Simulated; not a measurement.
# Charge state −1 of Al_Zn in ZnS (F-43m), part 2 of 2

One charge state (−1) of a substitutional impurity in ZnS (F-43m), run in a cell of 54 host atoms with 1 Zn taken out and 1 Al put in.

Plane-wave PAW DFT, r2SCAN; relaxation and single points of a defect supercell at fixed charge in a uniform background.

So far: Set-up; Relaxing the atoms, r2SCAN.

**3. Single point**

Level of this step: plane-wave PAW DFT, r2SCAN; single point of a charged defect supercell on the structure relaxed with r2SCAN; PAW set soft_1.

Defect states can disperse in a cell of this size, so the energy is taken again at a 2×2×2 shifted mesh, on the relaxed structure. This run also reports how far each state near the gap is spread.

The sampling is now a 2×2×2 shifted mesh.

qm1.point/input.yaml reads:

```yaml
crystal:
  checkpoint: "../qm1.relax.run"
  host: checkpoint
total_charge: -1
basis:
  ecutwfc: 500
  xc_grid: 2
hamiltonian:
  xc: r2scan
  pseudopotentials: { kind: paw, paw: { folder: soft_1 } }
kpoints:
  mp_grid: { grid: [2, 2, 2], shift: [0.5, 0.5, 0.5] }
scf:
  occupations: { method: fermi_dirac, width: 0.01 }
  max_iter: 80
output:
  forces: true
  eigenvalues: true
  charged_corrections:
    epsilon: 6.09
    static_epsilon: 9.21
    defect_position: [0.666667, 0.333333, 0.666667]
  eigenstates: { localisation: true }
  populations: true
  band_densities: [{ bands: [v1, v1] }, { bands: [c1, c1] }]
  write_density: true
  write_potential: true
  volumetric_format: npy
  elf: true
checkpoint:
  read: "../qm1.relax.run"
  write: "../qm1.point.run"
  compress: false
  write_wavefunctions: false
  write_every: 100000
```

Started as:

```sh
$ dft run input.yaml --threads 8 --pin off --max-ram 15073MiB --backend cpu --events-out ev --progress --plain --runs-dir out
```

Numbers of over 12 decimals in the logs are rounded to 6 here.

Log:

```text
[...]
crystal.checkpoint: the structure is that of <dir>, a `relax` run, at its step 6: its result, under r2scan at a charge of -1 e; 54 atoms read, 0 with a starting moment; crystal.structure_sha256 for this input is
[...]
Crystal: 54 atoms, lattice volume = 1057.178 Å³
Basis set: ecut = 500 eV, 26813 PW (Γ), exchange–correlation on 180×180×180 points (8 copies of the dense FFT grid, shifted against one another)
Bands: 293, of which v1, the nominal top of the filled ones, is band 239 counted from 1 (238 counted from 0)
Symmetry: 1 space group operations
[...]
k-points: 4 of 8 (time reversal used)
[...]
Stability of the state it starts from, as read at its close in the unpolarized treatment: not read negative (Ritz values of 1 − χ₀K, real part plus size of imaginary part, from 0.98 to 1.7, by its mixing steps under no symmetry)
[...]
SCF iter  18: F=-111507.188187 eV  HF=-111507.188187 eV  |F-HF|=4.95e-8  |Δ(HF+E_count)|=  5.82e-10  Δρ=1.81e-6  dr2=5.83e-8  dr2_τ=2.49e-10  ethr=2.09e-11  ⟨swp⟩=22.2  Hψ=11612  notcnv=0
SCF 1 converged in 18 iterations: F = -111507.188187 eV  dr2 = 5.83e-8
[...]
SCF converged after 18 iterations
Free energy (F): -111507.188187 eV
[...]
Internal energy: -111507.177306 eV  (E = F + TS)
E sigma→0 (E₀):  -111507.182746 eV
Entropy (-TS):   -0.010881 eV (-0.201 meV/atom)
Fermi energy:    9.347172 eV
[...]
--- Forces (eV/Å), atoms counted from 1 ---
  atom   1  Zn     0.03673292     0.00000328     0.03704680
  atom   2  S     -0.04628645    -0.07145213    -0.04395224
  [... 2 atoms left out ...]
  atom   5  Zn     0.06200613     0.01915018     0.12026259
  [... 3 atoms left out ...]
  atom   9  Zn     0.06078001     0.12155600     0.01967258
  [... 12 atoms left out ...]
  atom  22  S     -0.07094220    -0.06976868    -0.07055873
  [... 1 atom left out ...]
  atom  24  S     -0.03689437    -0.03624576    -0.08194580
  [... 3 atoms left out ...]
  atom  28  S     -0.03732261    -0.08060093    -0.03673981
  [... 8 atoms left out ...]
  atom  37  Zn     0.12256271     0.01919740     0.06101818
  [... 2 atoms left out ...]
  atom  40  S     -0.08294853    -0.03654327    -0.03585591
  atom  41  Zn     0.06579611     0.03738265     0.06533205
  [... 3 atoms left out ...]
  atom  45  Zn     0.06468803     0.06486928     0.03787294
  [... 1 atom left out ...]
  atom  47  Al     0.11540096     0.11784475     0.11787651
  [... 7 atoms left out ...]
  max |Σ_I F_I| component: 1.89e-3 eV/Å
--- Charged-cell corrections in eV (Makov–Payne, q = -1.000 e, ε = 6.090 of the electrons, 9.210 with the ions) ---
[...]
E_corr1          = +0.335193  (monopole, q²α_M/2εL)
  F Makov-Payne    = n/a  (the rows are of the electrons' constant alone; dft place-levels tells what screens the charge)
[...]
--- Band table (eV) ---
[...]
[... further k-points left out ...]
--- Löwdin populations: 54 sites ---
  site symbol       q [e]
     0     Zn     10.6878
     1      S      7.1310
  [... 2 atoms left out ...]
     4     Zn     10.7011
  [... 3 atoms left out ...]
     8     Zn     10.7011
  [... 12 atoms left out ...]
    21      S      6.8535
  [... 1 atom left out ...]
    23      S      6.8507
  [... 3 atoms left out ...]
    27      S      6.8507
  [... 8 atoms left out ...]
    36     Zn     10.7011
  [... 2 atoms left out ...]
    39      S      6.8508
    40     Zn     10.6939
  [... 3 atoms left out ...]
    44     Zn     10.6939
  [... 1 atom left out ...]
    46     Al      2.6103
  [... 7 atoms left out ...]
  spilling = 0.012207 (of n_electrons = 478.000000)
--- Band densities, each state counted as filled ---
  window                                       electrons  max residual (eV)  cut levels
  bands: [v1, v1]                               2.000000             2.9e-9           0
  bands: [c1, c1]                               2.000000             1.7e-6           0
```

The job ended after 2 min (8 threads of Arm Neoverse V2, shared host; peak memory 7.2 GiB).

In the SCF lines HF is the Harris–Foulkes energy and dr2 the Hartree energy of the density residual, in eV; the loop may stop once dr2 is under the threshold and the program's other checks hold. Hψ counts applications of the Hamiltonian.

Under r2SCAN at a 2×2×2 shifted mesh the largest force component on this structure is 0.12 eV/Å, so it isn't at rest in these settings.

From eigenstates.tsv, first k-point; energies on the run's zero. The participation number counts the atoms that a state is spread over, of 54; bands count from 0.

| spin | band | energy (eV) | occupation | participation | largest share on | share |
| --- | --- | --- | --- | --- | --- | --- |
| both | 234 | 5.026 | 2.00 | 40.7 | S32 | 0.05 |
| both | 235 | 5.026 | 2.00 | 40.7 | S2 | 0.04 |
| both | 236 | 5.439 | 2.00 | 39.5 | S8 | 0.04 |
| both | 237 | 5.439 | 2.00 | 39.5 | S50 | 0.04 |
| both | 238 | 8.641 | 2.00 | 52.9 | Al47 | 0.03 |
| both | 239 | 9.323 | 1.84 | 42.7 | Al47 | 0.06 |
| both | 240 | 9.525 | 0.00 | 46.5 | Zn19 | 0.03 |
| both | 241 | 9.563 | 0.00 | 29.2 | Al47 | 0.10 |
| both | 242 | 9.563 | 0.00 | 29.3 | Al47 | 0.10 |
| both | 243 | 9.653 | 0.00 | 46.0 | Al47 | 0.05 |
| both | 244 | 9.766 | 0.00 | 42.9 | Al47 | 0.07 |

Löwdin populations of the atoms near the centre, and their excess over far atoms of the same element, which can also hold differences between inequivalent host sites (the log counts sites from 0):

| atom | distance from the centre (Å) | electrons | excess |
| --- | --- | --- | --- |
| Al47 | 0.02 | 2.610 | - |
| S22 | 2.26 | 6.854 | -0.282 |
| S40 | 2.28 | 6.851 | -0.284 |
| S24 | 2.29 | 6.851 | -0.284 |
| S28 | 2.29 | 6.851 | -0.284 |
| Zn41 | 3.83 | 10.694 | 0.004 |
| Zn45 | 3.83 | 10.694 | 0.004 |
| Zn5 | 3.83 | 10.701 | 0.012 |

Valence density in the ac plane at fractional y = 0.333, through the centre, with atoms of Zn and Al within 0.45 Å of it. It is the smooth field of the valence electrons, not physical close to the nuclei.

Ten steps, logarithmic in the rise over the least value, from '_' (0 e/Å³) to '@' (29 e/Å³), each cell a mean:
```
%%##--............--##%%++::............==%%%%++::..........::**
----::....::::::::..::----......::::::....::--::....::::::::..::
....____..::::::::......______..::::::::....______....::::::::..
__________....::::::..__________..::::::....__________..::::::..
______________........____________....::....____________........
..____________....::....____________........______________..::::
==::__________..::++**--..________________________________::==**
@@**::..______..::##@@%%==..______________________________..==%%
%%##--............--##%%++::............________............::**
----::....::::::::..::----......::::::::....____....::::::::....
________..::::::::....________..::::::::....______....::::::::..
__________....::::::..__________..::::::....________....::::::..
______________........____________..........____________........
..____________....::....____________........______________......
==::__________..::==++--..__________..--++++::..__________..--++
@@**::..______..::**@@%%==..________..--##@@##--..________..++%%
@@##--............--##%%**::..........::++%%%%++::..........::**
----::....::::::::..::----::....::::::::..::----....::::::::..::
..........::::::::........__....::::::::..............::::::::..
__________....::::::..__________..::::::....__________..::::::..
______________........____________..........____________........
..____________....::....____________....::..______________..::..
==::__________..::++**--..__________..--++++--..__________::==**
@@**::..______..--##@@%%==..________..--##@@%%--..________..++@@
```
Columns run along a (11.4 Å), rows up along c (11.4 Å). Atoms in or near the plane, at fractional coordinates: Zn at (0.00, 0.00), Zn at (0.00, 0.33), Zn at (0.00, 0.67), Zn at (0.33, 0.00), Zn at (0.33, 0.33), Zn at (0.33, 0.67), Zn at (0.67, 0.00), Zn at (0.67, 0.33), Al at (0.67, 0.67).

ELF in the ac plane at fractional y = 0.333, through the centre, with atoms of Zn and Al within 0.45 Å of it. It is the smooth field of the valence electrons, not physical close to the nuclei.

Ten even steps from '_' (0.00) to '@' (0.85), each cell a mean:
```
____..::**%%%%##--..______..--##%%%%**::..______..++%%%%##==::__
......::##@@@@@@%%==........--%%@@@@@@##--......::++@@@@@@@@**::
--....::**@@@@@@@@%%++::....--##@@@@@@@@%%==::....==%%@@@@@@@@##
++::....--##%%@@@@@@##==......++%%@@@@@@@@**--....::**%%@@@@@@%%
++::______--++######**==..____..++%%@@@@@@##==..____::==**####**
::....______..::::::::::..______..==**%%%%##==::______..::::::::
__................____..........::::::::::::::::::::........____
____..::==++==::..______....--++******--__::__--****++++--..____
____..::**%%%%##--..______..--%%%%@@@@%%==..__--%%@@%%%%##++::__
......::##@@@@@@%%++::......--%%@@@@@@@@@@++..--%%@@@@@@@@@@**::
::....::**@@@@@@@@%%++::....--##@@@@@@@@@@%%==::++%%@@@@@@@@@@**
++......--##@@@@@@@@##==......==##@@@@@@@@##==....==##%%@@@@@@%%
==..______::++######**==..____..--++######**--..____::++**####**
::..________..::::::::::..________..::::::::::..______..::::::::
..................____..................____..................__
____..::==++==::..________..--++++==::..______..::--++==--..____
____..::**%%%%##--..______..--##%%%%**::________..++%%%%##==..__
......::##@@@@@@%%++::......--%%@@@@@@##--......::++@@@@@@@@**::
--....::**@@@@@@@@%%++::....--##@@@@@@@@%%==::....==%%@@@@@@@@**
++::....--##%%@@@@@@##==......==%%@@@@@@%%**--....::**%%@@@@@@%%
++::______::++######**==..____..==**######++--..____::==**######
::..________..::::::::::..______..::::::::::::..______..::::::::
..................____..................____................____
____..::==++==::..______....::====--::..______..::--++==--..____
```
Columns run along a (11.4 Å), rows up along c (11.4 Å). Atoms in or near the plane, at fractional coordinates: Zn at (0.00, 0.00), Zn at (0.00, 0.33), Zn at (0.00, 0.67), Zn at (0.33, 0.00), Zn at (0.33, 0.33), Zn at (0.33, 0.67), Zn at (0.67, 0.00), Zn at (0.67, 0.33), Al at (0.67, 0.67).

Electrostatic potential energy in the ac plane at fractional y = 0.333, through the centre, with atoms of Zn and Al within 0.45 Å of it. With pseudopotentials it is smooth inside the atoms' cores, unlike the true potential.

Ten even steps from '0' (-58 eV) to '9' (10 eV), each cell a mean:
```
01489999851026999998410379999962
54689877887557998789865579887897
99999876789999998667999999986789
99999998889999999877899999998789
99999999999999999998999999999999
89999999878999999988789999999877
37999998522589999987777899999732
02699999610048999987998789999730
01489999851026999988789779999973
65689877887557998778877778877898
99999876789999998667898899976789
99999988889999999878899999998789
99999999999999999999999999999999
99999999878999999998889999999888
47999998632589999985336899999742
02799999610048999985001589999730
00489999851026999997300379999962
54689877887557998788864579877887
98999876789999998668999899986789
99999998889999999888999999998789
99999999999999999999999999999999
99999999878999999998789999999878
47999998522589999985225899999732
02799999510048999985001589999730
```
Columns run along a (11.4 Å; values clipped at the 3rd and 97th percentile), rows up along c (11.4 Å). Atoms in or near the plane, at fractional coordinates: Zn at (0.00, 0.00), Zn at (0.00, 0.33), Zn at (0.00, 0.67), Zn at (0.33, 0.00), Zn at (0.33, 0.33), Zn at (0.33, 0.67), Zn at (0.67, 0.00), Zn at (0.67, 0.33), Al at (0.67, 0.67).

From the caveats of place-levels on the r2SCAN run of this state at a 2×2×2 shifted mesh, each cut to its opening words:

- charge −1: how wide its charge is, is not read beside other atoms or cores, and a band state would take no correction
- charge −1: a band-filling correction moves a carrier to the host's band edge, which changes its energy by -1.719 eV
- charge −1: the host's ions (past the first shell or, of a walk that freed a part, those that it held) aren't shown at rest: they stand up to 0.037 Å off their sites, 1.11 [...]

**4. Results**

* charge: −1
* total moment: none, the run has no spin polarisation
* energy gained in the first finished relaxation of this state as set up: 0.65 eV, from the randomly displaced start
* largest displacement from the ideal sites: 0.07 Å
* neighbours of Al47: S 2.28, S 2.28, S 2.28, S 2.28, Zn 3.82, Zn 3.82, Zn 3.82, Zn 3.84, Zn 3.84, Zn 3.84, Zn 3.84, Zn 3.84, Zn 3.84, Zn 3.85 Å
* move of Al47 off its site: 0.01 Å
* states at the filling edge: filled in part

At charge −1 the cell relaxes by 0.65 eV from its start (a figure that depends in part on that start) in its first finished relaxation; after the last one (r2SCAN) atoms stand up to 0.07 Å from the ideal sites. place-levels (r2SCAN) holds charge −1 at 0 μB (lowest) and 2 μB (0.12 eV over the lowest), and puts (0/−1) at 2.70 eV (with band filling) (no change of the lowest state) above the valence top, with a gap of 2.70 eV. The energy fell by 0.652 eV from the randomly displaced start; against the sites as typed, S22 ends farthest off, by 0.07 Å, once the mean shift is taken out. Against a neutral run at the same places, place-levels reads the difference in charge as wide (3.17 Å where it is widest against the cell, wide from 1.62 Å); the carrier so read can be that of either run. Under r2SCAN at a 2×2×2 shifted mesh, some levels at the filling edge are filled in part, under a smearing of 0.01 eV. Under r2SCAN at a 2×2×2 shifted mesh, the place-levels run that reads this state adds a band-filling term of -1.72 eV, which it does where it finds carriers beyond a band edge of the host. Limits: r2SCAN makes the gap too small and tends to spread out bound carriers; force components of up to 0.12 eV/Å remain in a run at the final settings.

[Logs are printed without paths, hosts, clocks, repeated set-up lines and the standing remarks that a program may print on its own settings, such as how far it seeks lower states.]

[Hosts, paths, dates, database ids (printed as entryN), source tags and the programs' standing remarks are cut or masked in the printed files.]

[A defect's name tells the site on which it was built; relaxed atoms can leave that site.]

[For some hosts the program warned that the k-mesh of the response run may be too coarse for force constants and the static dielectric constant; such warnings are not shown here.]
